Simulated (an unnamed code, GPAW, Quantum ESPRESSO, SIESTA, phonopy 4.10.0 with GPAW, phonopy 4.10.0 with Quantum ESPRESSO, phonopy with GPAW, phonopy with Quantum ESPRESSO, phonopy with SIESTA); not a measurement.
# Be2C (Fm-3m): bases and programs for finite displacements

Aim: the phonons of Be2C (Fm-3m) from the forces of several programs and bases.

Calculated with Quantum ESPRESSO 7.5; DFT PBE, scalar-relativistic, plane waves, SSSP efficiency pseudopotentials (first level).

Report form: the programs' logs are mostly left out.

The database entry behind the starting cell differs from later determinations by our own check (0.1 to 0.3 % short, probably kX units), so it need not match the best structure at ambient conditions.

## 1. Starting point

It takes space group Fm-3m (No. 225, cubic). The conventional cell has a = 4.330 Å, b = 4.330 Å, c = 4.330 Å, α = 90.00°, β = 90.00°, γ = 90.00°. Be has 4 C at 1.87 Å nearest. C has 8 Be at 1.87 Å nearest. Farther neighbours are not listed.

## 2. A probe with smearing

A cheap run with smearing and empty bands tells whether the crystal has a gap, which sets the smearing width and the k meshes later on.

This step: DFT PBE, scalar-relativistic, plane waves, PAW; PAW set soft_1 (unnamed code).

input.yaml reads:

```yaml
crystal:
  lattice:
    - [-2.165, 0.0, 2.165]
    - [0.0, 2.165, 2.165]
    - [-2.165, 2.165, 0.0]
  atoms:
    - { symbol: Be, position: [0.75, 0.75, 0.75] }
    - { symbol: Be, position: [0.25, 0.25, 0.25] }
    - { symbol: C, position: [0.0, 0.0, 0.0] }
kpoints:
  mp_grid: { grid: [8, 8, 8] }
hamiltonian:
  xc: pbe
  pseudopotentials: { kind: paw, paw: { folder: soft_1 } }
scf:
  occupations: { method: gaussian, width: 0.1 }
output:
  forces: true
  stress: true
  eigenvalues: true
```

Command:

```console
dft run input.yaml --threads 4 --pin off --max-ram 9216MiB --backend cpu --events-out ev --progress --plain --runs-dir out
```

Elapsed: 3.2 s, on 4 threads of Arm Neoverse V1, shared host; peak memory 0.3 GiB.

Worked out from the results:

| Quantity | Value |
| --- | --- |
| pressure | -0.3253 GPa |
| gap on the k-mesh | 1.171 eV |
| volume per atom | 6.765 Å³ |

A gap of 1.2 eV opens on this mesh, so the crystal is taken as an insulator; the start stands at -0.33 GPa.

## 3. The level's own cell, Quantum ESPRESSO PBE

A level has its own equilibrium cell, which is sought here; levels that aren't relaxed below take the first one's cell. Plane waves with SSSP efficiency potentials: the basis doesn't move with the atoms and converges with the cutoff.

This step: DFT PBE, scalar-relativistic, plane waves, SSSP efficiency pseudopotentials (Quantum ESPRESSO 7.5).

relax.py reads:

```python
import os
import numpy as np
from ase.io import read, write
from ase.calculators.espresso import Espresso, EspressoProfile
from ase.constraints import FixSymmetry
from ase.optimize import BFGS
from ase.filters import FrechetCellFilter

def calculator(label):
    return Espresso(profile=EspressoProfile(command='mpirun -n 4 pw.x -nk 4', pseudo_dir=os.path.abspath('pseudo')), directory=label,
                    pseudopotentials={'Be': 'Be.upf', 'C': 'C.upf'}, kpts=(10, 10, 10),
                    input_data=dict(ecutwfc=81.0, ecutrho=648.0, occupations='smearing', smearing='gaussian', degauss=0.002, conv_thr=1e-10,
                                    mixing_beta=0.7, electron_maxstep=200, tprnfor=True, tstress=True))

atoms = read('POSCAR')
atoms.set_constraint(FixSymmetry(atoms, symprec=1e-3))
atoms.calc = calculator('relax')
opt = BFGS(FrechetCellFilter(atoms), trajectory='relax.traj')
if not opt.run(fmax=0.002, steps=80):
    raise RuntimeError('relaxation not converged')
print('cell', atoms.cell.cellpar().round(4), 'volume per atom', round(atoms.get_volume() / len(atoms), 4))
```

POSCAR reads:

```
Be C 
 1.0000000000000000
    -2.1650000000000000    0.0000000000000000    2.1650000000000000
     0.0000000000000000    2.1650000000000000    2.1650000000000000
    -2.1650000000000000    2.1650000000000000    0.0000000000000000
 Be  C  
   2   1
Direct
  0.7500000000000000  0.7500000000000000  0.7500000000000000
  0.2500000000000000  0.2500000000000000  0.2500000000000000
 -0.0000000000000000  0.0000000000000000 -0.0000000000000000
```

Command:

```console
python relax.py
```

Little changed from the start: no atom moved by 0.005 Å and no cell edge by 0.1 %.

Numbers from this step:

| Item | Value |
| --- | --- |
| volume per atom | 6.778 Å³ |

The cutoff is raised for this step, since the stress converges more slowly than the forces and a low one would shrink the cell.

## 4. Displaced cells, Quantum ESPRESSO PBE (own cell)

Moving one atom of a 2×2×2 supercell by 0.01 Å and reading all forces gives a row of force constants; symmetry keeps the number of cells small.

forces.py reads:

```python
import os
import numpy as np
from ase.io import read, write
from ase.calculators.espresso import Espresso, EspressoProfile
from glob import glob

def calculator(label):
    return Espresso(profile=EspressoProfile(command='mpirun -n 4 pw.x -nk 4', pseudo_dir=os.path.abspath('pseudo')), directory=label,
                    pseudopotentials={'Be': 'Be.upf', 'C': 'C.upf'}, kpts=(5, 5, 5),
                    input_data=dict(ecutwfc=60.0, ecutrho=480.0, occupations='smearing', smearing='gaussian', degauss=0.002, conv_thr=1e-10,
                                    mixing_beta=0.7, electron_maxstep=200, tprnfor=True, tstress=False))

forces = []
for name in sorted(glob('POSCAR-*')):
    atoms = read(name, format='vasp')
    atoms.calc = calculator(name.replace('POSCAR', 'disp'))
    forces.append(atoms.get_forces())
    print(name, 'energy', round(atoms.get_potential_energy(), 6), 'eV  largest force', round(float(abs(forces[-1]).max()), 5), 'eV/A', flush=True)
np.save('forces.npy', np.array(forces))
```

POSCAR reads:

```
Be C 
 1.0000000000000000
    -2.1663655000000004    0.0000000000000000    2.1663655000000004
     0.0000000000000000    2.1663655000000008    2.1663655000000008
    -2.1663655000000004    2.1663655000000008    0.0000000000000000
 Be  C  
   2   1
Direct
  0.7499999999999999  0.7499999999999998  0.7500000000000001
  0.2500000000000000  0.2500000000000000  0.2500000000000000
 -0.0000000000000000  0.0000000000000000 -0.0000000000000000
```

displace.py reads:

```python
import phonopy
from phonopy.interface.calculator import read_crystal_structure, write_supercells_with_displacements

cell, info = read_crystal_structure('POSCAR', interface_mode='vasp')
ph = phonopy.Phonopy(cell, supercell_matrix=[2, 2, 2], primitive_matrix='P')
ph.generate_displacements(distance=0.01)
write_supercells_with_displacements('vasp', ph.supercell, ph.supercells_with_displacements)
ph.save('phonopy_disp.yaml')
print(len(ph.supercells_with_displacements), 'displaced supercells of', len(ph.supercell), 'atoms')
```

Command:

```console
python displace.py
python forces.py
```

The largest force components lie between 0.091 and 0.13 eV/Å. The forces are taken at 60 Ry, well under the cutoff of the relaxation, so they carry a larger basis error.

## 5. From forces to phonons, Quantum ESPRESSO PBE (own cell)

Forces over shifts give the constants, symmetry fills in the rest, and the drift of the forces is removed so that the acoustic modes vanish at Γ. Only wavevectors that fit the supercell are exact.

phonons.py reads:

```python
import numpy as np
import phonopy

ph = phonopy.load('phonopy_disp.yaml', produce_fc=False, is_nac=False)
f = np.load('forces.npy')
ph.forces = f - f.mean(axis=1, keepdims=True)
ph.produce_force_constants()
ph.symmetrize_force_constants()
ph.run_mesh([2, 2, 2], is_gamma_center=True)
for q, w, x in zip(ph.mesh.qpoints, ph.mesh.weights, ph.mesh.frequencies):
    print('q', np.round(q, 4), 'weight', w, 'THz', np.round(x, 3))
ph.run_mesh([15, 15, 15], is_gamma_center=True)
ph.run_thermal_properties(temperatures=[100, 300], cutoff_frequency=0.05)
for t, F, S, C in zip(*ph.thermal_properties.thermal_properties):
    print(f'T {t:.0f} K  F {F:.3f} kJ/mol  S {S:.3f} J/K/mol  Cv {C:.3f} J/K/mol')
```

Command:

```console
python phonons.py
```

Worked out from the results:

| Quantity | Value |
| --- | --- |
| share of modes beyond 3i cm⁻¹ on the dense interpolated mesh | 0 |
| lowest frequency on the path | 0 cm⁻¹ |
| highest optical zone-centre mode (no LO-TO term) | 696.6 cm⁻¹ |
| lowest optical zone-centre mode | 636.1 cm⁻¹ |
| lowest mode on the q mesh (acoustic ones at the zone centre apart) | 398.9 cm⁻¹ |

No LO-TO term; unit eigenvectors of the mass-weighted matrix. Modes at Γ, with each element's share of the kinetic energy:

```
mode  frequency (cm⁻¹)  symmetry  Be %  C %
   1               0.0       T1u    60   40
   2               0.0       T1u    60   40
   3               0.0       T1u    60   40
   4             636.1       T1u    40   60
   5             636.1       T1u    40   60
   6             636.1       T1u    40   60
   7             696.6       T2g   100    0
   8             696.6       T2g   100    0
   9             696.6       T2g   100    0
```

Displacements in mode 6 (636.1 cm⁻¹), the largest set to 1:
```
Be1 -0.67 -0.02 -0.02
Be2 -0.67 -0.02 -0.02
C3   1.00  0.03  0.03
```

Displacements in mode 9 (696.6 cm⁻¹), the largest set to 1:
```
Be1 -1.00  0.00 -0.01
Be2  1.00  0.00  0.01
C3   0.00  0.00  0.00
```

Frequencies (cm⁻¹) at each irreducible wavevector; negative means imaginary. Frequencies by wavevector:

```
q (fractions)  star  mode 1  mode 2  mode 3  mode 4  mode 5  mode 6  mode 7  mode 8  mode 9
        0 0 0     1       0       0       0   636.1   636.1   636.1   696.6   696.6   696.6
     -0.5 0 0     4   419.3   419.3   601.6   601.6   622.9   663.9   663.9   789.3   799.7
  -0.5 -0.5 0     3   398.9   398.9   416.1   604.5   604.5   724.8   724.8   771.2   955.8
```

Phonopy, no LO-TO term. Phonon branches along the path, in cm⁻¹:

```
    point  branch 1  branch 2  branch 3  branch 4  branch 5  branch 6  branch 7  branch 8  branch 9
        Γ         0         0         0       636       636       636       697       697       697
  halfway       280       280       570       578       619       619       721       721       799
        X       399       399       416       604       604       725       725       771       956
  halfway       401       406       442       596       627       724       729       762       941
        U       402       430       504       568       676       719       735       736       901
jump to K       402       430       504       568       676       719       735       736       901
  halfway       299       370       553       589       621       673       699       706       777
        Γ         0         0         0       636       636       636       697       697       697
  halfway       290       290       463       634       634       670       670       688       762
        L       419       419       602       602       623       664       664       789       800
  halfway       421       457       511       586       646       682       749       774       824
        W       375       449       573       573       616       708       708       832       863
  halfway       382       437       459       611       619       700       752       761       926
        X       399       399       416       604       604       725       725       771       956
```

The phonon density of states has structure finer than the step of the table below, so its rows give means over 50 cm⁻¹, whole bins alone (the curve runs from -10 to 993 cm⁻¹). Peaks (cm⁻¹: height): Be 387.3: 0.0164, 450.4: 0.0143, 627.0: 0.0139, 702.6: 0.0222, 809.8: 0.0103; C 412.5: 0.00311, 620.6: 0.0160, 690.0: 0.0163.

Phonopy on the run's constants, 21x21x21 mesh, Gaussian sigma 7.2 cm-1. Phonon density of states against wavenumber; means over each step; values in 1/cm⁻¹/cell:

```
wavenumber (cm⁻¹)       Be        C
               50   3.8e-5   2.4e-5
              100   1.5e-4   9.9e-5
              150   3.4e-4   2.1e-4
              200   6.6e-4   4.0e-4
              250  0.00119   6.6e-4
              300  0.00220  0.00106
              350  0.00510  0.00172
              400   0.0131  0.00258
              450   0.0114  0.00247
              500  0.00718  0.00169
              550  0.00739  0.00253
              600   0.0118   0.0105
              650   0.0104   0.0106
              700   0.0189   0.0135
              750   0.0119  0.00913
              800  0.00826  0.00227
              850  0.00579   5.1e-4
              900  0.00318   1.1e-4
              950   8.7e-4   9.0e-6
```

The lowest mode on the 2×2×2 mesh, acoustic ones at Γ apart, lies at 399 cm⁻¹.

## 6. Relaxing the cell, GPAW PBE

A level has its own equilibrium cell, which is sought here; levels that aren't relaxed below take the first one's cell. Plane waves don't move with the atoms and converge with the cutoff; the PAW setups add fixed atomic parts.

This step: DFT PBE, scalar-relativistic, plane waves, GPAW PAW setups (GPAW 26.7.0).

relax.py reads:

```python
import os
import numpy as np
from ase.io import read, write
from gpaw import GPAW, PW, FermiDirac
from ase.constraints import FixSymmetry
from ase.optimize import BFGS
from ase.filters import FrechetCellFilter

def calculator(label):
    return GPAW(mode=PW(850), xc='PBE', kpts={'size': (10, 10, 10), 'gamma': True}, occupations=FermiDirac(0.01),
                convergence={'forces': 1e-4, 'density': 1e-7}, maxiter=200, txt=label + '.txt')

atoms = read('POSCAR')
atoms.set_constraint(FixSymmetry(atoms, symprec=1e-3))
atoms.calc = calculator('relax')
opt = BFGS(FrechetCellFilter(atoms), trajectory='relax.traj')
if not opt.run(fmax=0.002, steps=80):
    raise RuntimeError('relaxation not converged')
print('cell', atoms.cell.cellpar().round(4), 'volume per atom', round(atoms.get_volume() / len(atoms), 4))
```

POSCAR is that of step 4.

Command:

```console
mpirun -n 4 gpaw python relax.py
```

The steps of the relaxation:

```
step  energy less that of the first step (eV)  volume (Å³)
   1                                   0.0000        20.33
   2                                  -0.0004        20.36
   3                                  -0.0017        20.54
```

```
conventional cell, symmetrised  before  after  change
                         a (Å)   4.333  4.347  +0.3 %
                         b (Å)   4.333  4.347  +0.3 %
                         c (Å)   4.333  4.347  +0.3 %
              volume (Å³/atom)    6.78   6.85  +1.0 %
```

Final coordinates:

```
CELL_PARAMETERS angstrom
-2.17373 0.00000 2.17373
0.00000 2.17373 2.17373
-2.17373 2.17373 0.00000
ATOMIC_POSITIONS crystal
Be 0.75000 0.75000 0.75000
Be 0.25000 0.25000 0.25000
C 0.00000 0.00000 0.00000
```

Worked out from the results:

| Property | Result |
| --- | --- |
| volume per atom | 6.847 Å³ |

Its volume is 1.0 % above that of the first level. The cutoff is raised for this step, since the stress converges more slowly than the forces and a low one would shrink the cell.

## 7. Displaced cells, GPAW PBE (own cell)

forces.py reads:

```python
import os
import numpy as np
from ase.io import read, write
from gpaw import GPAW, PW, FermiDirac
from glob import glob
from ase.parallel import parprint, world

def calculator(label):
    return GPAW(mode=PW(650), xc='PBE', kpts={'size': (5, 5, 5), 'gamma': True}, occupations=FermiDirac(0.01),
                convergence={'forces': 1e-4, 'density': 1e-7}, maxiter=200, txt=label + '.txt')

forces = []
for name in sorted(glob('POSCAR-*')):
    atoms = read(name, format='vasp')
    atoms.calc = calculator(name.replace('POSCAR', 'disp'))
    forces.append(atoms.get_forces())
    parprint(name, 'energy', round(atoms.get_potential_energy(), 6), 'eV  largest force', round(float(abs(forces[-1]).max()), 5), 'eV/A', flush=True)
if world.rank == 0:
    np.save('forces.npy', np.array(forces))
```

POSCAR reads:

```
Be C 
 1.0000000000000000
    -2.1737254999999998    0.0000000000000000    2.1737254999999998
     0.0000000000000000    2.1737255000000002    2.1737254999999998
    -2.1737254999999998    2.1737254999999998    0.0000000000000000
 Be  C  
   2   1
Direct
  0.7500000000000001  0.7500000000000002  0.7499999999999999
  0.2500000000000001  0.2500000000000000  0.2499999999999999
 -0.0000000000000000  0.0000000000000000 -0.0000000000000000
```

displace.py is that of step 4.

Command:

```console
python displace.py
mpirun -n 4 gpaw python forces.py
```

Numbers from this step:

* net force left over, by displaced cell: 0, 5.00e-5 eV/Å

The largest force components lie between 0.090 and 0.13 eV/Å. The forces are taken at 650 eV, well under the cutoff of the relaxation, so they carry a larger basis error.

## 8. From forces to phonons, GPAW PBE (own cell)

phonons.py is that of step 5.

Command:

```console
python phonons.py
```

Numbers from this step:

```yaml
highest_optical_zone_centre_mode_no_lo_to_term: 693.4 cm⁻¹
lowest_optical_zone_centre_mode: 631.2 cm⁻¹
lowest_mode_on_the_q_mesh_acoustic_ones_at_the_zone_centre_apart: 396.3 cm⁻¹
```

No LO-TO term; unit eigenvectors of the mass-weighted matrix. Modes at Γ, with each element's share of the kinetic energy:

```
mode  frequency (cm⁻¹)  symmetry  Be %  C %
   1               0.0       T1u    60   40
   2               0.0       T1u    60   40
   3               0.0       T1u    60   40
   4             631.2       T1u    40   60
   5             631.2       T1u    40   60
   6             631.2       T1u    40   60
   7             693.4       T2g   100    0
   8             693.4       T2g   100    0
   9             693.4       T2g   100    0
```

Frequencies (cm⁻¹) at each irreducible wavevector; negative means imaginary. Frequencies by wavevector:

```
q (fractions)  star  mode 1  mode 2  mode 3  mode 4  mode 5  mode 6  mode 7  mode 8  mode 9
        0 0 0     1       0       0       0   631.2   631.2   631.2   693.4   693.4   693.4
     -0.5 0 0     4   414.8   414.8   598.6   598.6   620.9   661.1   661.1     784   794.2
  -0.5 -0.5 0     3   396.3   396.3     413   598.8   598.8   722.9   722.9   767.4   953.8
```

Phonopy, no LO-TO term. The phonon branches at the labelled points (cm⁻¹):

```
    point  branch 1  branch 2  branch 3  branch 4  branch 5  branch 6  branch 7  branch 8  branch 9
        Γ         0         0         0       631       631       631       693       693       693
  halfway       278       278       568       575       614       614       718       718       795
        X       396       396       413       599       599       723       723       767       954
  halfway       398       404       438       590       621       722       727       758       939
        U       399       427       500       563       670       717       733       733       899
jump to K       399       427       500       563       670       717       733       733       899
  halfway       296       367       551       586       615       670       696       701       774
        Γ         0         0         0       631       631       631       693       693       693
  halfway       288       288       462       630       630       666       666       683       758
        L       415       415       599       599       621       661       661       784       794
  halfway       418       454       506       582       643       679       746       771       820
        W       372       446       568       568       611       705       705       830       860
  halfway       380       434       456       606       613       699       749       758       924
        X       396       396       413       599       599       723       723       767       954
```

The phonon density of states has structure finer than the step of the table below, so its rows give means over 25 cm⁻¹, whole bins alone (the curve runs from -10 to 991 cm⁻¹). Peaks (cm⁻¹: height): Be 386.5: 0.0166, 449.4: 0.0141, 619.3: 0.0137, 694.8: 0.0222, 801.8: 0.0105; C 405.3: 0.00326, 619.3: 0.0155, 688.5: 0.0163.

Phonopy on the run's constants, 21x21x21 mesh, Gaussian sigma 7.1 cm-1. Table of phonon density of states by wavenumber; means over each step; values in 1/cm⁻¹/cell:

```
wavenumber (cm⁻¹)       Be        C
               25   5.4e-7        0
               50   4.7e-5   3.2e-5
               75   5.6e-5   3.7e-5
              100   1.8e-4   1.2e-4
              125   2.0e-4   1.3e-4
              150   3.7e-4   2.3e-4
              175   4.4e-4   2.7e-4
              200   7.8e-4   4.8e-4
              225   7.6e-4   4.3e-4
              250  0.00139   7.9e-4
              275  0.00161   8.2e-4
              300  0.00223  0.00109
              325  0.00331  0.00145
              350  0.00476  0.00163
              375   0.0120  0.00222
              400   0.0138  0.00277
              425   0.0104  0.00294
              450   0.0128  0.00238
              475  0.00740  0.00143
              500  0.00713  0.00172
              525  0.00805  0.00236
              550  0.00721  0.00246
              575  0.00954  0.00532
              600   0.0125   0.0120
              625   0.0126   0.0138
              650  0.00903  0.00880
              675   0.0133   0.0113
              700   0.0211   0.0141
              725   0.0166   0.0133
              750   0.0111  0.00834
              775  0.00746  0.00323
              800  0.00915  0.00224
              825  0.00709   9.9e-4
              850  0.00559   4.0e-4
              875  0.00423   1.9e-4
              900  0.00301   8.9e-5
              925  0.00198   3.4e-5
              950   6.8e-4   2.9e-6
              975   1.4e-5        0
```

The highest mode goes from 955.8 cm⁻¹ in the first level to 953.8 cm⁻¹, in a cell 1.0 % larger.

[end of part 1 of 2]

[Host names and launcher messages were left out of these logs when they were recorded.]

[Logs are printed without paths, hosts, clocks, repeated set-up lines and the standing remarks that a program may print on its own settings, such as how far it seeks lower states.]

[Hosts, paths, dates, database ids (printed as entryN), source tags and the programs' standing remarks are cut or masked in the printed files.]
